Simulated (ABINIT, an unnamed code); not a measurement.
# A GW chain in ABINIT: InS (Pnnm), part 3 of 3

How does a plane-wave GW calculation on InS (Pnnm) run from the first input to the gap?

ABINIT 10.8.3; LDA and many-body steps on it, plane waves. Known limits of the many-body steps: not at the basis limit; no spin-orbit coupling; coarse k mesh.

So far. Step 3 (Bands along the symmetry lines): The gap is 0.550 eV, −0.477 eV from the run before at this level. Step 4 (Empty states on the mesh, 4×1×4 mesh, 317 bands): On this mesh the gap is 1.442 eV. The earlier step found 1.027 eV, so this mesh misses an edge.

The database entry behind the starting cell differs from later determinations by our own check (old, unrefined inner coordinates), so it need not match the best structure at ambient conditions.

## 5. Screening, 4×1×4 mesh, 150 bands, screening to 114.3 eV

The RPA dielectric matrix is built and inverted for each q.

This step: RPA screening on LDA, plane waves, norm-conserving pseudopotentials.

Contents of run.abi:

```
acell 3*1.0 Angstrom
rprim 
  4.443000000000 0.000000000000 0.000000000000
  0.000000000000 10.642000000000 0.000000000000
  0.000000000000 0.000000000000 3.940000000000
ntypat 2
znucl 49 16
natom 8
typat 1 1 1 1 2 2 2 2
xred 
  0.125000000000 0.121000000000 0.000000000000
  0.875000000000 0.879000000000 0.000000000000
  0.625000000000 0.379000000000 0.500000000000
  0.375000000000 0.621000000000 0.500000000000
  0.995000000000 0.355000000000 0.000000000000
  0.005000000000 0.645000000000 0.000000000000
  0.495000000000 0.145000000000 0.500000000000
  0.505000000000 0.855000000000 0.500000000000
pp_dirpath "pseudos"
pseudos "In.upf, S.upf"
ecut 33
ngkpt 4 1 4
nshiftk 1
shiftk 0 0 0
kptopt 1
chksymbreak 0
istwfk *1
occopt 1
irdwfk 1
optdriver 3
nband 150
ecuteps 4.2
inclvkb 2
awtr 1
symchi 1
indata_prefix "in"
outdata_prefix "out"
tmpdata_prefix "tmp"
```

Run with:

```bash
$ OMP_NUM_THREADS=1 mpirun -n 4 abinit run.abi > log
```

Numbers of over 12 decimals in the logs are rounded to 6 here.

The program printed:

```text
.Version 10.8.3 of ABINIT. v10.8.2 released Aug 2026.

 Symmetries : space group Pn n m (# 58); Bravais oP (primitive ortho.)
[... echo of the input left out ...]
== DATASET  1 ==================================================================
-   mpi_nproc: 4, omp_nthreads: 1 (-1 if OMP is not activated)

--- !DatasetInfo
iteration_state: {dtset: 1, }
dimensions: {natom: 8, nkpt: 9, mband: 150, nsppol: 1, nspinor: 1, nspden: 1, mpw: 11428, }
cutoff_energies: {ecut:  33.0, pawecutdg:  -1.0, }
electrons: {nelect:   1.08000000E+02, charge:   0.00000000E+00, occopt:   1.00000000E+00, tsmear:   1.00000000E-02, }

 SCREENING: Calculation of the susceptibility and dielectric matrices

 Based on a program developped by R.W. Godby, V. Olevano, G. Onida, and L. Reining.
 Incorporated in ABINIT by V. Olevano, G.-M. Rignanese, and M. Torrent.
.Using double precision arithmetic ; gwpc =  8

[... cell and pseudopotentials left out ...]
--------------------------------------------------------------------------------

 ==== K-mesh for the wavefunctions ====
 Number of points in the irreducible wedge :     9
[... list of points left out ...]
 Together with  8 symmetry operations and time-reversal symmetry
 yields    16 points in the full Brillouin Zone.

 ==== Q-mesh for the screening function ====
 Number of points in the irreducible wedge :     9
[... list of points left out ...]
 Together with  8 symmetry operations and time-reversal symmetry
 yields    16 points in the full Brillouin Zone.

 setmesh: FFT mesh size selected  =    36x   80x   32
          total number of points  =        92160

 vcoul_init : cutoff-mode = AUXILIARY_FUNCTION
 q-points for optical limit:   1
     1)      0.000010    0.000020    0.000030

- screening: taking advantage of time-reversal symmetry
- Maximum band index for partially occupied states nbvw = 54
- Remaining bands to be divided among processors   nbcw = 96
- Number of bands treated by each node ~24

 Number of electrons calculated from density =  108.0000; Expected =  108.0000
 average of density, n =  0.085908
 r_s =    1.4059
 omega_plasma =   28.2730 [eV]

 calculating chi0 at frequencies [eV] :
  1    0.000000E+00    0.000000E+00
  2    0.000000E+00    2.827296E+01

--------------------------------------------------------------------------------
  q-point number  1        q = ( 0.000000, 0.000000, 0.000000) [r.l.u.]
--------------------------------------------------------------------------------
[... chi0 elements left out ...]
 For q-point:  0.000010 0.000020 0.000030
  dielectric constant =   8.4302
  dielectric constant without local fields =   9.5327

  Average fulfillment of the sum rule on Im[epsilon] for q-point    1 :     36.92  [%]
[... wings left out ...]
  q-point number  2        q = ( 0.250000, 0.000000, 0.000000) [r.l.u.]
--------------------------------------------------------------------------------
[... chi0 elements left out ...]
  Average fulfillment of the sum rule on Im[epsilon] for q-point    2 :     40.28  [%]

 [... 7 further q-points ...]
```

This step gave:

```yaml
eps_infinity_with_local_fields_on_this_mesh_along_the_program_s_q_direction: 8.430
the_same_without_local_fields: 9.533
plasma_frequency: 28.27 eV
plane_waves_in_the_screening_matrix: 511
```

Local fields lower ε∞ by 12 %. On a Γ-centred mesh this coarse the value itself is usually too large, while a short band sum pulls it down.

## 6. Self-energy, 4×1×4 mesh, 150 bands, screening to 114.3 eV

The self-energy is evaluated for the states that the input lists, and the levels follow from it, in one-shot runs by the linearised quasiparticle equation.

This step: G0W0 on LDA, plane waves, norm-conserving pseudopotentials.

run.abi: that of step 5 with these lines changed.

```diff
@@ -29,8 +29,17 @@
 irdwfk 1
-optdriver 3
+optdriver 4
 nband 150
+gwcalctyp 0
+ecutsigx 33
+symsigma 1
+nkptgw 2
+kptgw 
+  0.5000000000 0.0000000000 0.0000000000
+  0.0000000000 0.0000000000 0.0000000000
+bdgw 
+  53 56
+  53 56
 ecuteps 4.2
-inclvkb 2
-awtr 1
-symchi 1
+irdscr 1
+ppmodel 1
 indata_prefix "in"
```

The program printed:

```text
.Version 10.8.3 of ABINIT. v10.8.2 released Aug 2026.

 Symmetries : space group Pn n m (# 58); Bravais oP (primitive ortho.)
[... echo of the input left out ...]
== DATASET  1 ==================================================================
-   mpi_nproc: 4, omp_nthreads: 1 (-1 if OMP is not activated)

--- !DatasetInfo
iteration_state: {dtset: 1, }
dimensions: {natom: 8, nkpt: 9, mband: 150, nsppol: 1, nspinor: 1, nspden: 1, mpw: 11428, }
cutoff_energies: {ecut:  33.0, pawecutdg:  -1.0, }
electrons: {nelect:   1.08000000E+02, charge:   0.00000000E+00, occopt:   1.00000000E+00, tsmear:   1.00000000E-02, }

 SIGMA: Calculation of the GW corrections

 Based on a program developped by R.W. Godby, V. Olevano, G. Onida, and L. Reining.
 Incorporated in ABINIT by V. Olevano, G.-M. Rignanese, and M. Torrent.
.Using double precision arithmetic ; gwpc =  8

[... cell and pseudopotentials left out ...]
--------------------------------------------------------------------------------

 ==== K-mesh for the wavefunctions ====
 Number of points in the irreducible wedge :     9
[... list of points left out ...]
 Together with  8 symmetry operations and time-reversal symmetry
 yields    16 points in the full Brillouin Zone.

 ==== Q-mesh for screening function ====
 Number of points in the irreducible wedge :     9
[... list of points left out ...]
 Together with  8 symmetry operations and time-reversal symmetry
 yields    16 points in the full Brillouin Zone.

 vcoul_init : cutoff-mode = AUXILIARY_FUNCTION
 q-points for optical limit:   1
     1)      0.000010    0.000020    0.000030
 setmesh: FFT mesh size selected  =    54x  120x   48
          total number of points  =       311040

 Number of electrons calculated from density =  108.0000; Expected =  108.0000
 average of density, n =  0.085908
 r_s =    1.4059
 omega_plasma =   28.2730 [eV]

 === KS Band Gaps ===
  >>>> For spin  1
   Minimum direct gap =   2.0523 [eV], located at k-point      :   0.5000  0.0000  0.0000
   Fundamental gap    =   1.4424 [eV], Top of valence bands at :   0.5000  0.0000  0.0000
                                       Bottom of conduction at :   0.0000  0.0000  0.0000
 SIGMA fundamental parameters:
 PLASMON POLE MODEL  1
 number of plane-waves for SigmaX                11391
 number of plane-waves for SigmaC and W            511
 number of plane-waves for wavefunctions         11391
 number of bands                                   150
 number of independent spin polarizations            1
 number of spinorial components                      1
 number of k-points in IBZ                           9
 number of q-points in IBZ                           9
 number of symmetry operations                       8
 number of k-points in BZ                           16
 number of q-points in BZ                           16
 number of frequencies for dSigma/dE                 9
 frequency step for dSigma/dE [eV]                0.25
 number of omega for Sigma on real axis              0
 max omega for Sigma on real axis  [eV]           0.00
 zcut for avoiding poles [eV]                     0.10

 EPSILON^-1 parameters (SCR file):
 dimension of the eps^-1 matrix on file            511
 dimension of the eps^-1 matrix used               511
 number of plane-waves for wavefunctions         11391
 number of bands                                   150
 number of q-points in IBZ                           9
 number of frequencies                               2
 number of real frequencies                          1
 number of imag frequencies                          1

 matrix elements of self-energy operator (all in [eV])

 Perturbative Calculation

--- !SelfEnergy_ee
iteration_state: {dtset: 1, }
kpoint     : [   0.500,    0.000,    0.000, ]
spin       : 1
KS_gap     :    2.052
QP_gap     :    2.831
Delta_QP_KS:    0.779
data: !SigmaeeData |
     Band     E0 <VxcDFT>   SigX SigC(E0)      Z dSigC/dE  Sig(E)    E-E0       E
       53   4.932 -12.794 -14.024   1.394   0.790  -0.266 -12.665   0.129   5.061
       54   4.932 -12.794 -14.024   1.394   0.790  -0.266 -12.665   0.129   5.061
       55   6.984 -12.210  -8.359  -2.719   0.802  -0.247 -11.302   0.908   7.892
       56   6.984 -12.210  -8.359  -2.719   0.802  -0.247 -11.302   0.908   7.892

--- !SelfEnergy_ee
iteration_state: {dtset: 1, }
kpoint     : [   0.000,    0.000,    0.000, ]
spin       : 1
KS_gap     :    2.113
QP_gap     :    3.023
Delta_QP_KS:    0.909
data: !SigmaeeData |
     Band     E0 <VxcDFT>   SigX SigC(E0)      Z dSigC/dE  Sig(E)    E-E0       E
       53   4.039 -13.459 -16.252   2.645   0.770  -0.299 -13.573  -0.114   3.924
       54   4.261 -12.904 -14.811   1.978   0.778  -0.285 -12.849   0.055   4.316
       55   6.374 -13.131  -9.451  -2.466   0.794  -0.259 -12.167   0.964   7.338
       56   7.525 -13.439  -9.568  -2.720   0.783  -0.277 -12.537   0.901   8.426

== END DATASET(S) ==============================================================
================================================================================

 -outvars: echo values of variables after computation  --------
           etotal      0.0000000000E+00
            nband         150
             nkpt           9
          spgroup          58
 [... the other variables as echoed above ...]

 Calculation completed.
```

Numbers from this step:

```
G0W0 gap on the points computed              : 2.277 eV
starting gap on the mesh                     : 1.442 eV
k of the valence top                         : 0.5, 0, 0
k of the conduction bottom                   : 0, 0, 0
Z at the valence top                         : 0.79
Z at the conduction bottom                   : 0.794
least direct G0W0 gap on the computed points : 2.831 eV
```

The gap on the mesh goes from 1.44 eV to 2.28 eV, a correction of +0.83 eV. The start differs from the 1.03 eV found before because the two sample other k points.

Limits: finite bands, cutoff and mesh; no spin-orbit coupling; coarse k mesh. v1 is the top filled band, c1 the lowest empty one. Levels before and after the correction, in eV, zero at the valence-band top of each column:

```csv
,conduction bottom,valence top
Kohn-Sham,1.44,0.00
G0W0,2.28,0.00
```

```csv
,level,energy (eV)
Kohn-Sham,(0.5 0 0) v2-v1,0.000
Kohn-Sham,(0.5 0 0) c1-c2,2.052
Kohn-Sham,Γ v2,-0.893
Kohn-Sham,Γ v1,-0.671
Kohn-Sham,Γ c1,1.442
Kohn-Sham,Γ c2,2.593
G0W0,(0.5 0 0) v2-v1,0.000
G0W0,(0.5 0 0) c1-c2,2.831
G0W0,Γ v2,-1.137
G0W0,Γ v1,-0.745
G0W0,Γ c1,2.277
G0W0,Γ c2,3.365
```

## 8. Outcome

```
LDA gap                              : 0.55 eV, indirect
G0W0 gap on the mesh                 : 2.28 eV
G0W0 gap over the zone (rigid shift) : 1.39 eV
GW settings                          : 4×1×4 mesh, 150 bands, screening to 114.3 eV, Godby-Needs plasmon pole
known limits                         : not at the basis limit; no spin-orbit coupling; coarse k mesh
```

**Reading.** G0W0 moves the gap on the mesh from 1.44 eV to 2.28 eV (+0.83 eV), with Z of 0.79 and 0.79 at the edges. The mesh misses the band edges by 0.89 eV in all; a rigid shift gives 1.39 eV for the zone. Local fields lower the RPA ε∞ on this mesh from 9.53 to 8.43; a Γ-centred mesh this coarse tends to raise both, most where the direct gap is narrow, while a short band sum lowers them. Only 2 of the mesh's irreducible points were corrected, so a valley elsewhere could overtake. The dearest step here is «empty states on the mesh». Bands and cutoff are finite, so the gap is not at the basis limit. The miss can reach some tenths of an eV and take either sign; the mesh is an error of its own. In the G0W0 run levels were corrected at 2 k points alone, so a gap called «on the mesh» is the least over those, and an edge elsewhere would be missed. A denser mesh or path gives a starting gap of 0.55 eV: the GW mesh misses a band edge, so its gaps are not the fundamental one. The 4×1×4 mesh is coarse for this cell, which bears on the long-range parts of exchange and screening. The many-body steps are scalar-relativistic: spin-orbit coupling is not in them.

[Paths, hosts, dates, memory and timing lines, banners, echoed tables and standing remarks are left out of the program output.]

[Logs are printed without paths, hosts, clocks, repeated set-up lines and the standing remarks that a program may print on its own settings, such as how far it seeks lower states.]

[Runs of the session that timed out or met a known fault of the program may be left out.]

[Hosts, paths, dates, database ids (printed as entryN), source tags and the programs' standing remarks are cut or masked in the printed files.]

[G0W0 gaps are taken among the corrected bands and points alone; a level outside them can change the order at an edge.]

[Where the unnamed code stands beside ABINIT at settings called matched, ABINIT's density can come from a denser mesh and the files from another edition; pairs whose starting gaps differed by over 0.03 eV were left out, so agreement reads better than it is.]
